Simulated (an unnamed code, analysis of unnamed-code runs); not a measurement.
# Al2ZnS4 (Fd-3m): Al_i (7-fold void), q = +1

Aim: the structure, spin and electronic states of Al_i (7-fold void) in Al2ZnS4 (Fd-3m) with charge +1. The model is a cell of 56 host atoms with 1 Al put in.

Main program and level: unnamed code; plane-wave PAW DFT, PBEsol; relaxation and single points of a defect supercell at fixed charge in a uniform background.

## 1. Starting point

The cell holds 57 atoms: 17 Al, 8 Zn and 32 S. Cell: a = 9.974 Å, b = 9.974 Å, c = 9.974 Å, α = 90.0°, β = 90.0°, γ = 90.0°. It derives from Al2ZnS4 (space group Fd-3m). Nearest the centre at fractional (0.491, 0.250, 0.250): Al57 at 0.00 Å, S25 at 2.17 Å, S33 at 2.17 Å, S47 at 2.17 Å, S43 at 2.17 Å, Al15 at 2.21 Å, Al11 at 2.21 Å, Zn17 at 2.40 Å. The cell carries charge +1.

The host's dielectric constants go in as inputs: 6.54 for the electrons alone, 11.03 with the ions, from a response run on this crystal (DFPT, PBEsol) at that run's own cell.

The cell's shortest repeat is 10.0 Å.

## 2. Relaxing the atoms, PBEsol

Random displacements of about 0.05 Å break the site symmetry at the start, so that the relaxation can reach a distorted minimum if there is one. Forces are taken at the zone centre alone. The cell holds 1 electron fewer than the neutral one, with a uniform background that keeps it neutral on the whole.

qp1.relax_smeared/input.yaml reads:

```yaml
crystal:
  lattice:
    - [9.97351626, 0.0, 0.0]
    - [0.0, 9.97351626, 0.0]
    - [0.0, 0.0, 9.97351626]
  atoms:
    - { symbol: Al, position: [0.375, 0.375, 0.625] }
    - { symbol: Al, position: [0.375, 0.875, 0.125] }
    - { symbol: Al, position: [0.875, 0.375, 0.125] }
    - { symbol: Al, position: [0.875, 0.875, 0.625] }
    - { symbol: Al, position: [0.375, 0.125, 0.875] }
    - { symbol: Al, position: [0.375, 0.625, 0.375] }
    - { symbol: Al, position: [0.875, 0.125, 0.375] }
    - { symbol: Al, position: [0.875, 0.625, 0.875] }
    - { symbol: Al, position: [0.125, 0.125, 0.625] }
    - { symbol: Al, position: [0.125, 0.625, 0.125] }
    - { symbol: Al, position: [0.625, 0.125, 0.125] }
    - { symbol: Al, position: [0.625, 0.625, 0.625] }
    - { symbol: Al, position: [0.125, 0.375, 0.875] }
    - { symbol: Al, position: [0.125, 0.875, 0.375] }
    - { symbol: Al, position: [0.625, 0.375, 0.375] }
    - { symbol: Al, position: [0.625, 0.875, 0.875] }
    - { symbol: Zn, position: [0.25, 0.25, 0.25] }
    - { symbol: Zn, position: [0.25, 0.75, 0.75] }
    - { symbol: Zn, position: [0.75, 0.25, 0.75] }
    - { symbol: Zn, position: [0.75, 0.75, 0.25] }
    - { symbol: Zn, position: [0.0, 0.0, 0.0] }
    - { symbol: Zn, position: [0.0, 0.5, 0.5] }
    - { symbol: Zn, position: [0.5, 0.0, 0.5] }
    - { symbol: Zn, position: [0.5, 0.5, 0.0] }
    - { symbol: S, position: [0.38407402, 0.11592598, 0.11592598] }
    - { symbol: S, position: [0.38407402, 0.61592598, 0.61592598] }
    - { symbol: S, position: [0.88407402, 0.11592598, 0.61592598] }
    - { symbol: S, position: [0.88407402, 0.61592598, 0.11592598] }
    - { symbol: S, position: [0.36592598, 0.36592598, 0.86592598] }
    - { symbol: S, position: [0.36592598, 0.86592598, 0.36592598] }
    - { symbol: S, position: [0.86592598, 0.36592598, 0.36592598] }
    - { symbol: S, position: [0.86592598, 0.86592598, 0.86592598] }
    - { symbol: S, position: [0.38407402, 0.38407402, 0.38407402] }
    - { symbol: S, position: [0.38407402, 0.88407402, 0.88407402] }
    - { symbol: S, position: [0.88407402, 0.38407402, 0.88407402] }
    - { symbol: S, position: [0.88407402, 0.88407402, 0.38407402] }
    - { symbol: S, position: [0.36592598, 0.13407402, 0.63407402] }
    - { symbol: S, position: [0.36592598, 0.63407402, 0.13407402] }
    - { symbol: S, position: [0.86592598, 0.13407402, 0.13407402] }
    - { symbol: S, position: [0.86592598, 0.63407402, 0.63407402] }
    - { symbol: S, position: [0.13407402, 0.36592598, 0.63407402] }
    - { symbol: S, position: [0.13407402, 0.86592598, 0.13407402] }
    - { symbol: S, position: [0.63407402, 0.36592598, 0.13407402] }
    - { symbol: S, position: [0.63407402, 0.86592598, 0.63407402] }
    - { symbol: S, position: [0.13407402, 0.13407402, 0.86592598] }
    - { symbol: S, position: [0.13407402, 0.63407402, 0.36592598] }
    - { symbol: S, position: [0.63407402, 0.13407402, 0.36592598] }
    - { symbol: S, position: [0.63407402, 0.63407402, 0.86592598] }
    - { symbol: S, position: [0.11592598, 0.38407402, 0.11592598] }
    - { symbol: S, position: [0.11592598, 0.88407402, 0.61592598] }
    - { symbol: S, position: [0.61592598, 0.38407402, 0.61592598] }
    - { symbol: S, position: [0.61592598, 0.88407402, 0.11592598] }
    - { symbol: S, position: [0.11592598, 0.11592598, 0.38407402] }
    - { symbol: S, position: [0.11592598, 0.61592598, 0.88407402] }
    - { symbol: S, position: [0.61592598, 0.11592598, 0.88407402] }
    - { symbol: S, position: [0.61592598, 0.61592598, 0.38407402] }
  supercell: [1, 1, 1]
  defects: [{ interstitial: { symbol: Al, position: [0.490625, 0.25, 0.25] } }]
total_charge: 1
basis:
  ecutwfc: 420
  xc_grid: 2
hamiltonian:
  xc: pbesol
  pseudopotentials: { kind: paw, paw: { folder: soft_1 }, xc_functional: pbe }
kpoints:
  mp_grid: { grid: [1, 1, 1] }
scf:
  occupations: { method: fermi_dirac, width: 0.01 }
  max_iter: 80
output:
  forces: true
  charged_corrections: { epsilon: 6.54, static_epsilon: 11.03 }
relax:
  f_tol: 0.01
  max_steps: 80
  random_displacement: { amplitude: 0.05, seed: 8543 }
checkpoint:
  write: "../qp1.relax_smeared.run"
  compress: false
  write_wavefunctions: true
  write_every: 100000
```

The run is started by

```sh
dft run input.yaml --threads 4 --pin off --max-ram 7536MiB --backend cpu --events-out ev --progress --plain --runs-dir out
```

Numbers of over 12 decimals in the logs are rounded to 6 here.

The program printed:

```text
[... repeated set-up lines and file paths are left out, and long positions are rounded to six places ...]
Engine: dft, aarch64-unknown-linux-gnu
Pseudopotentials: kind: paw
Pseudopotential: Al, paw, valence charge 3, recommended cutoff 420 eV (normal), soft_1/Al.paw
Pseudopotential: Zn, paw, valence charge 12, recommended cutoff 420 eV (normal), soft_1/Zn.paw
Pseudopotential: S, paw, valence charge 6, recommended cutoff 420 eV (normal), soft_1/S.paw
Functional definition: PBEsol
  exchange = pbesol_x
  correlation = pbesol_c
Crystal: 57 atoms, lattice volume = 992.076 Å³
Basis set: ecut = 420 eV, 19381 PW (Γ), exchange–correlation on 144×144×144 points (8 copies of the dense FFT grid, shifted against one another)
Bands: 226, of which v1, the nominal top of the filled ones, is band 169 counted from 1 (168 counted from 0)
Symmetry: 1 space group operations
k-points: 1
Non-local potential: Al, projectors of the file, l = 0: 2, l = 1: 2, l = 2: 1
Non-local potential: Zn, projectors of the file, l = 0: 2, l = 1: 2, l = 2: 3, l = 3: 1
Non-local potential: S, projectors of the file, l = 0: 2, l = 1: 2, l = 2: 1
PAW form: soft (Blöchl's): semilocal exchange-correlation on the pseudo side does not see the compensation charge
PAW frozen core: Al, regenerated for the run's functional, and the local potential with it (the file was generated under x = pbe(κ = 0.804, μ = 0.219515), c = pbe(β = 0.066725))
PAW frozen core: Zn, regenerated for the run's functional, and the local potential with it (the file was generated under x = pbe(κ = 0.804, μ = 0.219515), c = pbe(β = 0.066725))
PAW frozen core: S, regenerated for the run's functional, and the local potential with it (the file was generated under x = pbe(κ = 0.804, μ = 0.219515), c = pbe(β = 0.066725))
PAW one-centre angular grid: Al, 110 points (default); XC on 64 Gauss nodes
PAW one-centre angular grid: Zn, 590 points (default); XC on 64 Gauss nodes
PAW one-centre angular grid: S, 110 points (default); XC on 64 Gauss nodes
Initial density: superposition of atomic densities (chi_scale 0.1, normalization cell, long waves kept (reshape's long-wave potential 0.13 eV rms))
Initial wavefunctions: pseudopotential atomic-orbital guess
Functional: x = pbesol(κ = 0.804, μ = 0.123457), c = pbesol(β = 0.046)
SCF iter   1: F=—  HF=-63547.916088 eV  |F-HF|=—  |Δ(HF+E_count)|=         —  Δρ=5.60e-2  dr2=2.37e1  ethr=3.10e-3  ⟨swp⟩=9.0  Hψ=1258  notcnv=0  defer=26
preconditioner: auto → Resta (q_TF=auto, 2.280 Å⁻¹)  ε∞=4.8  [insulator: Δε(μ)=0.105 eV  Ē_g=11.182 eV  σ=0.010 eV  W_gap=0.99  n_scr=202 (ndim 8)  ℏωp=21.7 eV  f_vac=0.000  D(μ)=2.13/eV (n_scr^D=0)  ε∞_Penn≈4.8]
SCF iter   2: F=—  HF=-63541.633612 eV  |F-HF|=—  |Δ(HF+E_count)|=    6.28e0  Δρ=2.05e-2  dr2=3.95e0  ethr=3.10e-3  ⟨swp⟩=3.0  Hψ=409  notcnv=0  defer=50
SCF iter   3: F=—  HF=-63540.484056 eV  |F-HF|=—  |Δ(HF+E_count)|=    1.15e0  Δρ=1.24e-2  dr2=1.37e0  ethr=1.17e-3  ⟨swp⟩=2.0  Hψ=320  notcnv=0  defer=50
SCF iter   4: F=—  HF=-63540.218011 eV  |F-HF|=—  |Δ(HF+E_count)|=   2.66e-1  Δρ=5.32e-3  dr2=2.20e-1  ethr=4.05e-4  ⟨swp⟩=3.0  Hψ=404  notcnv=0  defer=50
SCF iter   5: F=—  HF=-63540.211723 eV  |F-HF|=—  |Δ(HF+E_count)|=   6.29e-3  Δρ=1.74e-3  dr2=2.14e-2  ethr=6.52e-5  ⟨swp⟩=4.0  Hψ=326  notcnv=0  defer=50
SCF iter   6: F=—  HF=-63540.211360 eV  |F-HF|=—  |Δ(HF+E_count)|=   3.63e-4  Δρ=8.73e-4  dr2=5.67e-3  ethr=6.32e-6  ⟨swp⟩=2.0  Hψ=403  notcnv=0  defer=51
SCF iter   7: F=—  HF=-63540.211520 eV  |F-HF|=—  |Δ(HF+E_count)|=   1.60e-4  Δρ=3.91e-4  dr2=1.42e-3  ethr=1.68e-6  ⟨swp⟩=2.0  Hψ=318  notcnv=0  defer=51
SCF iter   8: F=—  HF=-63540.212721 eV  |F-HF|=—  |Δ(HF+E_count)|=   1.20e-3  Δρ=1.09e-4  dr2=1.42e-4  ethr=4.19e-7  ⟨swp⟩=2.0  Hψ=312  notcnv=0  defer=51
SCF iter   9: F=—  HF=-63540.212764 eV  |F-HF|=—  |Δ(HF+E_count)|=   4.30e-5  Δρ=8.26e-5  dr2=8.76e-5  ethr=4.19e-8  ⟨swp⟩=2.0  Hψ=313  notcnv=0  defer=51
SCF iter  10: F=—  HF=-63540.212763 eV  |F-HF|=—  |Δ(HF+E_count)|=   1.63e-6  Δρ=2.11e-5  dr2=5.43e-6  ethr=2.59e-8  ⟨swp⟩=2.0  Hψ=312  notcnv=0  defer=51
SCF iter  11: F=-63540.212764 eV  HF=-63540.212764 eV  |F-HF|=2.58e-7  |Δ(HF+E_count)|=   1.18e-6  Δρ=6.56e-6  dr2=6.12e-7  ethr=7.40e-10  ⟨swp⟩=5.0  Hψ=750  notcnv=0
SCF 1 converged in 11 iterations: F = -63540.212764 eV  dr2 = 6.12e-7
  greatest PAW one-centre occupation: 0.985 electrons in one spin orbital (limit 2), on the Zn atom at site 16 (counted from 0), in its partial waves of l = 2
relax step   1: F+E_penalty+E_count = -63540.21276363 eV  Δ(F+E_penalty+E_count) = +0.000e0 eV  max|allowed force component| = 3.913e0 eV/Å  Δτ_max = 0.0000 Å  (11 SCF iters, dr2 threshold 2.50e-6 eV, accepted)
[... the SCF cycles and remarks between the steps are left out from here to the last step ...]
relax step   2: F+E_penalty+E_count = -63542.83126329 eV  Δ(F+E_penalty+E_count) = -2.618e0 eV  max|allowed force component| = 1.792e0 eV/Å  Δτ_max = 0.1681 Å  (6 SCF iters, dr2 threshold 1.00e-4 eV, accepted)
relax step   3: F+E_penalty+E_count = -63543.72407846 eV  Δ(F+E_penalty+E_count) = -8.928e-1 eV  max|allowed force component| = 4.867e-1 eV/Å  Δτ_max = 0.1734 Å  (6 SCF iters, dr2 threshold 1.00e-4 eV, accepted)
relax step   4: F+E_penalty+E_count = -63543.87832270 eV  Δ(F+E_penalty+E_count) = -1.542e-1 eV  max|allowed force component| = 3.150e-1 eV/Å  Δτ_max = 0.1261 Å  (6 SCF iters, dr2 threshold 1.75e-5 eV, accepted)
relax step   5: F+E_penalty+E_count = -63543.93400207 eV  Δ(F+E_penalty+E_count) = -5.568e-2 eV  max|allowed force component| = 4.186e-1 eV/Å  Δτ_max = 0.0868 Å  (6 SCF iters, dr2 threshold 7.32e-6 eV, accepted)
relax step   6: F+E_penalty+E_count = -63543.98026046 eV  Δ(F+E_penalty+E_count) = -4.626e-2 eV  max|allowed force component| = 3.841e-1 eV/Å  Δτ_max = 0.2000 Å  (6 SCF iters, dr2 threshold 7.34e-5 eV, accepted)
relax step   7: F+E_penalty+E_count = -63544.05272281 eV  Δ(F+E_penalty+E_count) = -7.246e-2 eV  max|allowed force component| = 4.027e-1 eV/Å  Δτ_max = 0.0656 Å  (5 SCF iters, dr2 threshold 1.00e-4 eV, accepted)
relax step   8: F+E_penalty+E_count = -63544.16015739 eV  Δ(F+E_penalty+E_count) = -1.074e-1 eV  max|allowed force component| = 2.980e-1 eV/Å  Δτ_max = 0.1950 Å  (6 SCF iters, dr2 threshold 1.00e-4 eV, accepted)
relax step   9: F+E_penalty+E_count = -63544.22443088 eV  Δ(F+E_penalty+E_count) = -6.427e-2 eV  max|allowed force component| = 3.407e-1 eV/Å  Δτ_max = 0.0930 Å  (5 SCF iters, dr2 threshold 4.86e-5 eV, accepted)
relax step  10: F+E_penalty+E_count = -63544.26192706 eV  Δ(F+E_penalty+E_count) = -3.750e-2 eV  max|allowed force component| = 4.212e-1 eV/Å  Δτ_max = 0.1949 Å  (6 SCF iters, dr2 threshold 6.36e-5 eV, accepted)
relax step  11: F+E_penalty+E_count = -63544.30653143 eV  Δ(F+E_penalty+E_count) = -4.460e-2 eV  max|allowed force component| = 6.323e-1 eV/Å  Δτ_max = 0.2000 Å  (6 SCF iters, dr2 threshold 1.00e-4 eV, accepted)
relax step  12: F+E_penalty+E_count = -63544.35493235 eV  Δ(F+E_penalty+E_count) = -4.840e-2 eV  max|allowed force component| = 8.750e-2 eV/Å  Δτ_max = 0.0909 Å  (5 SCF iters, dr2 threshold 1.00e-4 eV, accepted)
relax step  13: F+E_penalty+E_count = -63544.35938352 eV  Δ(F+E_penalty+E_count) = -4.451e-3 eV  max|allowed force component| = 1.435e-1 eV/Å  Δτ_max = 0.2000 Å  (7 SCF iters, dr2 threshold 4.79e-7 eV, accepted)
relax step  14: F+E_penalty+E_count = -63544.37830690 eV  Δ(F+E_penalty+E_count) = -1.892e-2 eV  max|allowed force component| = 6.743e-2 eV/Å  Δτ_max = 0.1268 Å  (7 SCF iters, dr2 threshold 1.29e-6 eV, accepted)
relax step  15: F+E_penalty+E_count = -63544.35779115 eV  Δ(F+E_penalty+E_count) = +2.052e-2 eV  max|allowed force component| = 2.292e-1 eV/Å  Δτ_max = 0.1980 Å  (7 SCF iters, dr2 threshold 1.00e-6 eV, rejected (line search))
relax step  16: F+E_penalty+E_count = -63544.38158149 eV  Δ(F+E_penalty+E_count) = -3.275e-3 eV  max|allowed force component| = 3.307e-2 eV/Å  Δτ_max = 0.0450 Å  (9 SCF iters, accepted)
relax step  17: F+E_penalty+E_count = -63544.38251153 eV  Δ(F+E_penalty+E_count) = -9.300e-4 eV  max|allowed force component| = 4.090e-3 eV/Å  Δτ_max = 0.0279 Å  (6 SCF iters, dr2 threshold 2.41e-7 eV, accepted)
relax step  18: F+E_penalty+E_count = -63544.38251153 eV  Δ(F+E_penalty+E_count) = -6.017e-9 eV  max|allowed force component| = 4.098e-3 eV/Å  Δτ_max = 0.0000 Å  (3 SCF iters, accepted)
relax step  19: F+E_penalty+E_count = -63544.38242959 eV  Δ(F+E_penalty+E_count) = +8.194e-5 eV  max|allowed force component| = 1.415e-2 eV/Å  Δτ_max = 0.0223 Å  (6 SCF iters, rejected (line search))
SCF iter   1: F=—  HF=-63544.381635 eV  |F-HF|=—  |Δ(HF+E_count)|=         —  Δρ=2.33e-4  dr2=4.66e-4  ethr=1.39e-6  ⟨swp⟩=6.0  Hψ=635  notcnv=0  defer=50
SCF iter   2: F=—  HF=-63544.381546 eV  |F-HF|=—  |Δ(HF+E_count)|=   8.95e-5  Δρ=1.32e-4  dr2=1.45e-4  ethr=1.38e-7  ⟨swp⟩=2.0  Hψ=352  notcnv=0  defer=50
SCF iter   3: F=—  HF=-63544.381512 eV  |F-HF|=—  |Δ(HF+E_count)|=   3.40e-5  Δρ=1.47e-5  dr2=2.42e-6  ethr=4.29e-8  ⟨swp⟩=2.0  Hψ=339  notcnv=0  defer=50
SCF iter   4: F=—  HF=-63544.382549 eV  |F-HF|=—  |Δ(HF+E_count)|=   1.04e-3  Δρ=1.34e-5  dr2=1.02e-6  ethr=7.16e-10  ⟨swp⟩=3.0  Hψ=346  notcnv=0  defer=50
SCF iter   5: F=—  HF=-63544.382548 eV  |F-HF|=—  |Δ(HF+E_count)|=   3.77e-7  Δρ=5.23e-6  dr2=1.56e-7  ethr=3.01e-10  ⟨swp⟩=2.0  Hψ=313  notcnv=0  defer=50
SCF iter   6: F=-63544.382548 eV  HF=-63544.382548 eV  |F-HF|=1.05e-9  |Δ(HF+E_count)|=   5.34e-8  Δρ=1.11e-6  dr2=1.22e-8  ethr=2.96e-11  ⟨swp⟩=5.0  Hψ=724  notcnv=0
SCF 20 converged in 6 iterations: F = -63544.382548 eV  dr2 = 1.22e-8
relax step  20: F+E_penalty+E_count = -63544.38254818 eV  Δ(F+E_penalty+E_count) = -3.665e-5 eV  max|allowed force component| = 5.074e-3 eV/Å  Δτ_max = 0.0109 Å  (6 SCF iters, accepted)
NSCF: frozen V_eff on 1 k-points
the band table was solved once a step of the walk had ended and its energy, with any forces and stress, was formed, with the checks that follow a solve (1104 applications of the Hamiltonian). They found nothing against the state; [...]
SCF converged after 6 iterations
Free energy (F): -63544.382548 eV
Harris-Foulkes:  -63544.382548 eV  (|F-HF|=1.05e-9)
Internal energy: -63544.382548 eV  (E = F + TS)
E sigma→0 (E₀):  -63544.382548 eV
Fermi energy:    8.124085 eV
--- Per-component energies (eV) ---
  E_band       = 363.807546
  E_kinetic    = 5032.952675
  E_local      = -22235.211303  (includes V_loc(G=0)·N_el)
  E_nonlocal   = 7829.000479
  E_hartree    = 8527.186537
  E_xc         = -4107.259151
  E_vxc        = -3596.860928  (∫ρ·V_xc dr)
  E_paw        = -41593.092222  (= ΣΔE_a)
  E_vpaw       = -3720.442682  (= ΣTr[D̂ρ^β])
  E_aug_tail   = -0.002016  (compensation charges beyond the density's cutoff)
  E_ewald      = -17006.644139
  E_core_change = 8.686591  (= ΣΔE_core)
  E_smearing   = -0.000000  (= −TS)
  E_closure    = -0.000000  (closes the sum)
  E_deformation_potential = 13.631682  (in the stress; not in F)
  Σ components = -63544.382548   (vs F -63544.382548, Δ=0.00e0)
--- Forces (eV/Å), atoms counted from 1 ---
  atom   1  Al     0.00041957    -0.00119779     0.00249532
  atom   2  Al    -0.00047664     0.00063665     0.00030647
  [... 8 atoms left out ...]
  atom  11  Al     0.00250945    -0.00261191    -0.00125406
  [... 3 atoms left out ...]
  atom  15  Al    -0.00098926     0.00040314    -0.00036338
  [... 1 atom left out ...]
  atom  17  Zn    -0.00014773    -0.00109900    -0.00086365
  [... 5 atoms left out ...]
  atom  23  Zn     0.00025640    -0.00035526    -0.00081500
  atom  24  Zn     0.00008503    -0.00163603    -0.00120778
  atom  25  S     -0.00115105     0.00340442     0.00242716
  [... 7 atoms left out ...]
  atom  33  S     -0.00232992     0.00184215     0.00185432
  [... 9 atoms left out ...]
  atom  43  S      0.00146564    -0.00199007     0.00028367
  [... 3 atoms left out ...]
  atom  47  S      0.00178960     0.00007858    -0.00215008
  [... 9 atoms left out ...]
  atom  57  Al    -0.00161574     0.00144737     0.00161950
  max |Σ_I F_I| component: 4.33e-5 eV/Å
--- Charged-cell corrections in eV (Makov–Payne, q = +1.000 e, ε = 11.030) ---
  F (periodic)     = -63544.382548  (uncorrected; the corrections below are reported, never added to it)
  E_corr1          = +0.185696  (monopole, q²α_M/2εL)
  F Makov-Payne    = -63544.196852  (F + E_corr1; no measured alignment; for a localised charge, not one spread in a band: unchecked)
  no potential alignment in this run, which stands beside a crystal: run the host's input off dft write-host-input, and read the two finished runs by dft place-levels (neither reads a slab, a wire or a sheet, whose cell leaves a vacuum)
--- Band table (eV) ---
  k-point 0: bands = ["-7.5752", "-6.8329", "-6.8213", "-6.7718", [... 218 left out ...] "13.5980", "13.6316", "13.6794", "13.7239"]
--- Relaxed structure (20 steps of the walk, 18 accepted, 0 SCFs on fresh bases) ---
  F+E_penalty+E_count = -63544.38254818 eV   max|allowed force component| = 5.074e-3 eV/Å
  atoms:
    - { symbol: Al, position: [0.370628, 0.378429, 0.628023] }
    - { symbol: Al, position: [0.370374, 0.873179, 0.127923] }
    [... 8 atoms left out ...]
    - { symbol: Al, position: [0.698837, 0.063194, 0.063711] }
    [... 3 atoms left out ...]
    - { symbol: Al, position: [0.630486, 0.390890, 0.391444] }
    [... 1 atom left out ...]
    - { symbol: Zn, position: [0.230260, 0.260297, 0.260836] }
    [... 5 atoms left out ...]
    - { symbol: Zn, position: [0.491896, -0.000966, 0.510313] }
    - { symbol: Zn, position: [0.491906, 0.509786, -0.000418] }
    - { symbol: S, position: [0.347271, 0.117319, 0.117872] }
    [... 7 atoms left out ...]
    - { symbol: S, position: [0.383130, 0.385674, 0.386212] }
    [... 9 atoms left out ...]
    - { symbol: S, position: [0.631576, 0.396849, 0.147233] }
    [... 3 atoms left out ...]
    - { symbol: S, position: [0.631574, 0.146696, 0.397391] }
    [... 9 atoms left out ...]
    - { symbol: Al, position: [0.545493, 0.190966, 0.191504] }
```

Wall time 78 s (4 threads of Arm Neoverse V2, shared host); peak memory 1 GiB.

Step by step:

```
step  energy less that of the first step (eV)  largest force component (eV/Å)
   1                                   0.0000                          3.9133
   2                                  -2.6185                          1.7923
   3                                  -3.5113                          0.4867
   4                                  -3.6656                          0.3150
   5                                  -3.7212                          0.4186
   6                                  -3.7675                          0.3841
   7                                  -3.8400                          0.4027
   8                                  -3.9474                          0.2980
   9                                  -4.0117                          0.3407
  10                                  -4.0492                          0.4212
  11                                  -4.0938                          0.6323
  12                                  -4.1422                          0.0875
  13                                  -4.1466                          0.1435
  14                                  -4.1655                          0.0674
  15                                  -4.1450                          0.2292
  16                                  -4.1688                          0.0331
  17                                  -4.1697                          0.0041
  18                                  -4.1697                          0.0041
  19                                  -4.1697                          0.0142
  20                                  -4.1698                          0.0051
```

Relaxation steps 15, 19 were tried and not accepted.

The atoms that moved most (Å, from the sites as typed, ahead of the random displacement, the mean shift of all atoms taken out):

```
atom      dx      dy      dz  length
Al11   0.740  -0.614  -0.614   1.141
Al57   0.551  -0.586  -0.586   0.995
 S25  -0.364   0.016   0.017   0.365
 S47  -0.022   0.128   0.311   0.337
 S43  -0.022   0.311   0.128   0.337
 S39   0.316   0.027   0.027   0.319
 S55  -0.025  -0.085  -0.266   0.280
 S52  -0.025  -0.266  -0.085   0.280
```

The largest force component ends at 0.0051 eV/Å, within the tolerance of 0.01 eV/Å. The energy fell by 4.17 eV, counted from the randomly displaced start.

Neighbours of Al57 at the end:

```
atom  distance (Å)
 S25         2.233
 S43         2.269
 S47         2.269
Al11         2.364
Al15         2.945
 S33         3.188
Zn17         3.293
 S52         3.498
 S55         3.498
```

(Continued in part 2 of 2.)

[Logs are printed without paths, hosts, clocks, repeated set-up lines and the standing remarks that a program may print on its own settings, such as how far it seeks lower states.]

[Hosts, paths, dates, database ids (printed as entryN), source tags and the programs' standing remarks are cut or masked in the printed files.]

[A defect's name tells the site on which it was built; relaxed atoms can leave that site.]

[For some hosts the program warned that the k-mesh of the response run may be too coarse for force constants and the static dielectric constant; such warnings are not shown here.]
